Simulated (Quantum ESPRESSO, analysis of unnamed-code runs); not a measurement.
Records of electronic-structure calculations.

MgO (Fm-3m):V_O, the line between charges +1/0 (Quantum ESPRESSO). The cell holds 31 atoms: 16 Mg and 15 O. Cell: a = 7.300 Å, b = 7.300 Å, c = 7.300 Å, α = 109.5°, β = 109.5°, γ = 109.5°. It derives from MgO. Nearest the centre at fractional (0.500, 0.500, 0.500): Mg12 at 2.13 Å, Mg15 at 2.13 Å, Mg6 at 2.14 Å, Mg16 at 2.14 Å, Mg10 at 2.14 Å, Mg7 at 2.14 Å, O31 at 2.97 Å, O23 at 2.97 Å. The calculation used Quantum ESPRESSO plane-wave DFT, PBEsol, GBRV 1.5 PBEsol potentials; relaxation of all atoms of a defect supercell at fixed charge in a uniform background (and 2 further levels or steps) in Quantum ESPRESSO 7.5 and analysis of the unnamed code runs 0.2.0, with cutoff 612.256 eV, 133 bands, potential files O: o_pbesol_v1.2.uspp.F.UPF, Mg: mg_pbesol_v1.4.uspp.F.UPF, valence O: 6.0, Mg: 10.0 e, potential kinds O: us, Mg: us in one of its runs. The ΔQ is 0.85 amu½ Å, the relaxation energy of charge plus 1 is 0.30 eV and the relaxation energy of charge 0 is 0.26 eV. The Huang–Rhys factor of charge 0 is 4.7. It took 12 runs, 6.4 min in all on 4 MPI ranks of Arm Neoverse V1, shared host (the runs of this entry). The change of charge moves the atoms by ΔQ = 0.85 amu½ Å, and the cell's lattice takes up 0.30 eV (charge +1) and 0.26 eV (charge 0). From the minimum of charge 0 to that of charge +1 the largest moves are about 0.07 Å, by 6 Mg atoms, 2.1 Å from the defect's centre. These are differences at fixed charge from uncorrected cell energies; ions beyond the cell can't answer, so in an ionic host they are too small. No level is placed here, since that needs the host's edges and a correction. Limits: one start from small random displacements, which can miss a deeper distorted minimum; one cell of 31 atoms at the zone centre, images 7.3 Å apart; that one point can miss the host's band edges, so a level near an edge may be bound by the sampling alone; PBEsol makes the gap too small and tends to spread out bound carriers.

[Hosts, paths, dates, database ids (printed as entryN), source tags and the programs' standing remarks are cut or masked in the printed files.]
